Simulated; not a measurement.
# Gaps and forces of liquid Na2CO3 at 1140 K (114 atoms) up the ladder of functionals

Aim: see how levels and forces of liquid Na2CO3 at 1140 K (114 atoms) change from semilocal to hybrid functionals, and at what cost.

Calculated with an electronic-structure code; Kohn-Sham DFT, PBE, PAW (set soft_2), plane waves.

### 1. Set-up

The cell holds 114 atoms: 19 C, 57 O and 38 Na. Its edges and angles: a = 11.929 Å, b = 11.929 Å, c = 11.929 Å, α = 90.0°, β = 90.0°, γ = 90.0°. 38 Na+, 19 CO3 2- placed at random, at 1.97 g/cm³; overlaps pushed apart, then 10 ps at 1540 K with harmonic planar carbonate ions with charges +1 on C and -1 on O; Joung-Cheatham ions (J. Phys. Chem. B 112, 9020 (2008)); charges of ions scaled by 0.8. Snapshot after 20 ps at 1140 K and fixed volume. The starting density is a measured one.

What the set-up can't give: The network of bonds at the start is that of the classical potential that made the cell, and needn't be the one that DFT or experiment would give. The Brillouin zone is sampled at Γ only, in a cell whose shortest periodic width is 12 Å.

### 2. Plane-wave single point

This run is the reference for what follows, at a cutoff of 420 eV.

input.yaml reads:

```yaml
crystal:
  lattice:
    - [11.92881, 0.0, 0.0]
    - [0.0, 11.92881, 0.0]
    - [0.0, 0.0, 11.92881]
  atoms:
    - { symbol: C, position: [0.18662, 0.67392, 0.73686] }
    - { symbol: O, position: [0.19598, 0.60116, 0.81674] }
    - { symbol: O, position: [0.24582, 0.7636, 0.74325] }
    - { symbol: O, position: [0.14144, 0.64596, 0.6464] }
    - { symbol: C, position: [0.82954, 0.74789, 0.76781] }
    - { symbol: O, position: [0.91938, 0.73349, 0.81983] }
    - { symbol: O, position: [0.78698, 0.65177, 0.73981] }
    - { symbol: O, position: [0.76932, 0.84883, 0.77595] }
    - { symbol: C, position: [0.05594, 0.07303, 0.78591] }
    - { symbol: O, position: [0.06935, 0.1002, 0.89063] }
    - { symbol: O, position: [0.13346, 0.00503, 0.7478] }
    - { symbol: O, position: [0.95261, 0.07274, 0.74134] }
    - { symbol: C, position: [0.69548, 0.2214, 0.90626] }
    - { symbol: O, position: [0.67371, 0.23272, 0.01189] }
    - { symbol: O, position: [0.75478, 0.13693, 0.89583] }
    - { symbol: O, position: [0.62845, 0.23784, 0.82997] }
    - { symbol: C, position: [0.10449, 0.87643, 0.12053] }
    - { symbol: O, position: [0.20738, 0.91209, 0.12132] }
    - { symbol: O, position: [0.03114, 0.90182, 0.19618] }
    - { symbol: O, position: [0.04255, 0.84516, 0.03898] }
    - { symbol: C, position: [0.99961, 0.19647, 0.30415] }
    - { symbol: O, position: [0.96771, 0.28832, 0.33793] }
    - { symbol: O, position: [0.9662, 0.17884, 0.20709] }
    - { symbol: O, position: [0.07713, 0.15143, 0.34666] }
    - { symbol: C, position: [0.34156, 0.27506, 0.65754] }
    - { symbol: O, position: [0.40172, 0.18905, 0.65094] }
    - { symbol: O, position: [0.2795, 0.29846, 0.73575] }
    - { symbol: O, position: [0.36526, 0.3608, 0.59706] }
    - { symbol: C, position: [0.55737, 0.24941, 0.30754] }
    - { symbol: O, position: [0.58401, 0.17791, 0.24114] }
    - { symbol: O, position: [0.59566, 0.33866, 0.29835] }
    - { symbol: O, position: [0.47721, 0.22631, 0.38396] }
    - { symbol: C, position: [0.49269, 0.53534, 0.88689] }
    - { symbol: O, position: [0.48072, 0.57515, 0.78899] }
    - { symbol: O, position: [0.41526, 0.48534, 0.94495] }
    - { symbol: O, position: [0.5953, 0.56096, 0.93559] }
    - { symbol: C, position: [0.93227, 0.49386, 0.09962] }
    - { symbol: O, position: [0.98975, 0.40613, 0.08666] }
    - { symbol: O, position: [0.91346, 0.53307, 0.201] }
    - { symbol: O, position: [0.84806, 0.49237, 0.03743] }
    - { symbol: C, position: [0.60223, 0.61445, 0.4518] }
    - { symbol: O, position: [0.60049, 0.50674, 0.48062] }
    - { symbol: O, position: [0.5786, 0.63195, 0.34228] }
    - { symbol: O, position: [0.57855, 0.68453, 0.52702] }
    - { symbol: C, position: [0.72682, 0.09759, 0.47448] }
    - { symbol: O, position: [0.75395, 0.02444, 0.40109] }
    - { symbol: O, position: [0.64583, 0.0666, 0.53872] }
    - { symbol: O, position: [0.78486, 0.19128, 0.48455] }
    - { symbol: C, position: [0.69735, 0.87022, 0.10261] }
    - { symbol: O, position: [0.75693, 0.92639, 0.0416] }
    - { symbol: O, position: [0.6205, 0.91524, 0.16402] }
    - { symbol: O, position: [0.7076, 0.76322, 0.10575] }
    - { symbol: C, position: [0.27667, 0.59749, 0.26278] }
    - { symbol: O, position: [0.3233, 0.5822, 0.17346] }
    - { symbol: O, position: [0.25388, 0.51108, 0.31921] }
    - { symbol: O, position: [0.25723, 0.69751, 0.28708] }
    - { symbol: C, position: [0.93756, 0.83164, 0.44864] }
    - { symbol: O, position: [0.97601, 0.73632, 0.49566] }
    - { symbol: O, position: [0.99354, 0.91391, 0.44824] }
    - { symbol: O, position: [0.8614, 0.81504, 0.37291] }
    - { symbol: C, position: [0.88999, 0.37931, 0.67533] }
    - { symbol: O, position: [0.78903, 0.38703, 0.66146] }
    - { symbol: O, position: [0.95358, 0.38552, 0.59879] }
    - { symbol: O, position: [0.91804, 0.39569, 0.77129] }
    - { symbol: C, position: [0.30018, 0.2111, 0.06238] }
    - { symbol: O, position: [0.22635, 0.27123, 0.01418] }
    - { symbol: O, position: [0.39859, 0.19864, 0.02116] }
    - { symbol: O, position: [0.27958, 0.20212, 0.15979] }
    - { symbol: C, position: [0.442, 0.93583, 0.88522] }
    - { symbol: O, position: [0.39309, 0.02522, 0.85021] }
    - { symbol: O, position: [0.4405, 0.90878, 0.985] }
    - { symbol: O, position: [0.49559, 0.88796, 0.80407] }
    - { symbol: C, position: [0.36331, 0.88989, 0.4062] }
    - { symbol: O, position: [0.28128, 0.87084, 0.46992] }
    - { symbol: O, position: [0.38205, 0.94231, 0.31344] }
    - { symbol: O, position: [0.46032, 0.89178, 0.44928] }
    - { symbol: Na, position: [0.78715, 0.34568, 0.20202] }
    - { symbol: Na, position: [0.28534, 0.98544, 0.64275] }
    [... 30 atom lines left out ...]
    - { symbol: Na, position: [0.10574, 0.1122, 0.09551] }
    - { symbol: Na, position: [0.12934, 0.42826, 0.69507] }
    - { symbol: Na, position: [0.58978, 0.07564, 0.03405] }
    - { symbol: Na, position: [0.3777, 0.01878, 0.12146] }
    - { symbol: Na, position: [0.32407, 0.55357, 0.65323] }
    - { symbol: Na, position: [0.29014, 0.21713, 0.40381] }
kpoints:
  mp_grid: { grid: [1, 1, 1] }
hamiltonian:
  xc: pbe
scf:
  occupations: { method: fermi_dirac, width: 0.025 }
output:
  forces: true
  stress: true
  populations: true
  dos:
    method: { smearing: { sigma: 0.08 } }
    de: 0.1
    projected: { site_lists: { C: [C], Na: [Na], O: [O] } }
  eigenvalues: true
  write_density: true
  write_potential: true
  volumetric_format: npy
```

Run with:

```bash
dft run input.yaml --threads 6 --pin off --max-ram 102400MiB --backend cuda --events-out ev --progress --plain --runs-dir out
```

Numbers of over 12 decimals in the logs are rounded to 6 here.

Log:

```text
Engine: dft, x86_64-unknown-linux-gnu
Pseudopotentials: kind: paw
Pseudopotential: C, paw, valence charge 4, recommended cutoff 420 eV (normal), C.paw
Pseudopotential: O, paw, valence charge 6, recommended cutoff 420 eV (normal), O.paw
Pseudopotential: Na, paw, valence charge 9, recommended cutoff 420 eV (normal), Na.paw
[... 5 lines on functional and potentials left out ...]
device memory: the entry about to start is reckoned to put 4.9 GiB on a device that reports 65.5 GiB free
GPU FFT provider: cuFFT
GPU libraries: cuBLAS 13.8.2, cuFFT 12.4.0, cuSOLVER 12.3.4
Crystal: 114 atoms, lattice volume = 1697.428 Å³
Basis set: ecut = 420 eV, 33131 PW (Γ), exchange–correlation on 160×160×160 points (8 copies of the dense FFT grid, shifted against one another)
Bands: 494, of which v1, the nominal top of the filled ones, is band 380 counted from 1 (379 counted from 0)
Symmetry: 1 space group operations
Space group: P1 (ITA 1), of the structure as read, at distance tolerance 1.2e-4 Å
k-points: 1
[... 7 lines on functional and potentials left out ...]
Initial density: superposition of atomic densities (neutral atoms: chi_scale 0, normalization atom), corrected by the library's trained network
Initial wavefunctions: pseudopotential atomic-orbital guess
GPU buffer pool allocated for 512000 grid points (all kernels)
GPU transforms: local potential and band sums: pruned to the plane-wave sphere, on 80×80×80
Functional: x = pbe(κ = 0.804, μ = 0.219515), c = pbe(β = 0.066725)
SCF iter   1: F=—  HF=-93619.548244 eV  |F-HF|=—  |Δ(HF+E_count)|=         —  Δρ=3.01e-3  dr2=2.93e-1  ethr=1.77e-3  ⟨swp⟩=6.0  Hψ=2023  notcnv=0  defer=14
preconditioner: auto → Resta (q_TF=auto, 2.386 Å⁻¹)  ε∞=2.4  [insulator: Δε(μ)=1.520 eV  Ē_g=20.030 eV  σ=0.025 eV  W_gap=1.00  n_scr=388 (ndim 8)  ℏωp=23.6 eV  f_vac=0.258  D(μ)=0.00/eV (n_scr^D=0)  ε∞_Penn≈2.4]
SCF iter   2: F=—  HF=-93619.508471 eV  |F-HF|=—  |Δ(HF+E_count)|=   3.98e-2  Δρ=1.66e-3  dr2=7.06e-2  ethr=3.85e-5  ⟨swp⟩=2.0  Hψ=777  notcnv=0  defer=105
SCF iter   3: F=—  HF=-93619.519653 eV  |F-HF|=—  |Δ(HF+E_count)|=   1.12e-2  Δρ=8.34e-4  dr2=2.49e-2  ethr=9.30e-6  ⟨swp⟩=3.0  Hψ=617  notcnv=0  defer=105
SCF iter   4: F=—  HF=-93619.519628 eV  |F-HF|=—  |Δ(HF+E_count)|=   2.55e-5  Δρ=4.05e-4  dr2=3.49e-3  ethr=3.27e-6  ⟨swp⟩=3.0  Hψ=729  notcnv=0  defer=105
SCF iter   5: F=—  HF=-93619.520258 eV  |F-HF|=—  |Δ(HF+E_count)|=   6.30e-4  Δρ=1.92e-4  dr2=5.72e-4  ethr=4.59e-7  ⟨swp⟩=2.0  Hψ=796  notcnv=0  defer=104
SCF iter   6: F=—  HF=-93619.520439 eV  |F-HF|=—  |Δ(HF+E_count)|=   1.81e-4  Δρ=6.87e-5  dr2=7.72e-5  ethr=7.53e-8  ⟨swp⟩=3.0  Hψ=678  notcnv=0  defer=104
SCF iter   7: F=—  HF=-93619.523236 eV  |F-HF|=—  |Δ(HF+E_count)|=   2.80e-3  Δρ=2.88e-5  dr2=1.29e-5  ethr=1.02e-8  ⟨swp⟩=3.0  Hψ=862  notcnv=0  defer=104
SCF iter   8: F=—  HF=-93619.523243 eV  |F-HF|=—  |Δ(HF+E_count)|=   7.09e-6  Δρ=1.14e-5  dr2=2.30e-6  ethr=1.70e-9  ⟨swp⟩=3.0  Hψ=703  notcnv=0  defer=104
SCF iter   9: F=—  HF=-93619.523246 eV  |F-HF|=—  |Δ(HF+E_count)|=   2.29e-6  Δρ=4.07e-6  dr2=2.98e-7  ethr=3.03e-10  ⟨swp⟩=2.0  Hψ=607  notcnv=0  defer=104
SCF iter  10: F=-93619.523246 eV  HF=-93619.523246 eV  |F-HF|=1.14e-8  |Δ(HF+E_count)|=   3.25e-7  Δρ=2.32e-6  dr2=8.35e-8  ethr=1.32e-11  ⟨swp⟩=20.0  Hψ=5358  notcnv=0
SCF 1 converged in 10 iterations: F = -93619.523246 eV  dr2 = 8.35e-8
  greatest PAW one-centre occupation: 0.999 electrons in one spin orbital (limit 2), on the Na atom at site 91 (counted from 0), in its partial waves of l = 0
SCF converged after 10 iterations
Free energy (F): -93619.523246 eV
Harris-Foulkes:  -93619.523246 eV  (|F-HF|=1.14e-8)
Internal energy: -93619.523246 eV  (E = F + TS)
E sigma→0 (E₀):  -93619.523246 eV
Fermi energy:    4.122048 eV
--- Per-component energies (eV) ---
  E_band       = -10809.088470
  E_kinetic    = 16427.450784
  E_local      = -85251.429529  (includes V_loc(G=0)·N_el)
  E_nonlocal   = 7656.285810
  E_hartree    = 31243.059472
  E_xc         = -6614.266816
  E_vxc        = -8416.108919  (∫ρ·V_xc dr)
  E_paw        = -20926.256837  (= ΣΔE_a)
  E_vpaw       = -3711.536223  (= ΣTr[D̂ρ^β])
  E_aug_tail   = 0.140912  (compensation charges beyond the density's cutoff)
  E_ewald      = -36154.507042
  E_smearing   = -0.000000  (= −TS)
  E_closure    = 0.000000  (closes the sum)
  Σ components = -93619.523246   (vs F -93619.523246, Δ=0.00e0)
--- Forces (eV/Å), atoms counted from 1 ---
  atom   1  C      2.28836892    -0.40732141     1.85858361
  atom   2  O     -0.73937208    -0.62970268     1.04079280
  atom   3  O      0.27430162     1.65540336     0.12325454
  atom   4  O     -1.68745327    -1.19830106    -3.00302928
  atom   5  C     -4.73962531    -0.12305728     2.23462395
  atom   6  O      4.07133956     2.05745147     1.18839996
  atom   7  O     -1.66759233     0.26477928    -2.13760955
  atom   8  O      2.20281943    -2.52610427    -1.14504504
  atom   9  C     -1.52675102    -3.95438875     1.12153145
  atom  10  O     -0.93460869     1.65271260     0.25658997
  atom  11  O     -0.46628834     1.33255527    -1.42136712
  atom  12  O      1.75118613     0.84831770    -0.48391300
  atom  13  C     -2.19820373    -3.66812185     4.56453476
  atom  14  O     -0.71349835     4.64643089     2.05354713
[...]
atom 113  Na     0.67636892    -0.84308332     0.26793636
  atom 114  Na     0.48810170     0.04751459    -0.19246065
  max |Σ_I F_I| component: 3.12e-4 eV/Å
--- Stress (GPa, compression-positive) ---
        3.619398      -1.450800       0.319830
       -1.450798       4.514956       0.401807
        0.319828       0.401809       8.507781
  P = ⅓ Tr σ = 5.5474 GPa (55.474 kbar)
--- Band table (eV) ---
  k-point 0: bands = ["-49.9373", "-49.7237", "-49.3128", "-49.2167", [... 478 levels ...], "12.4145", "12.4418", "12.4751", "12.5145", "12.5922", "12.6706", "12.7064", "12.7300", "12.7861", "12.8392", "12.8555", "12.8979"]
--- Löwdin populations: 114 sites ---
  site symbol       q [e]
     0      C      3.3654
     1      O      6.6564
     2      O      6.6514
[...]
113     Na      8.1743
  spilling = 0.006894 (of n_electrons = 760.000000)
```

It took 4.2 s on 1 × NVIDIA H100 80GB HBM3 with 6 threads of AMD EPYC 7R13 (Zen 3), shared host; peak memory 1.2 GiB.

That memory is the host's; the program planned up to 4.9 GiB on the GPU.

The run gave:

* free energy: -93619.5232 eV
* free energy per atom: -821.2239 eV/atom
* SCF cycles: 10
* pressure: 5.547 GPa
* r.m.s. force component: 2.384 eV/Å
* longest force: 11.82 eV/Å
* Fermi energy: 4.122 eV
* gap (highest filled to lowest empty level): 1.067 eV
* spilling of the projection: 0.006894

The r.m.s. force component of 2.4 eV/Å and the pressure of 5.5 GPa set the scale for the differences below.

(Part 1 of 3 ends here.)

[Logs are printed without paths, hosts, clocks, repeated set-up lines and the standing remarks that a program may print on its own settings, such as how far it seeks lower states.]

[Hosts, paths, dates, database ids (printed as entryN), source tags and the programs' standing remarks are cut or masked in the printed files.]
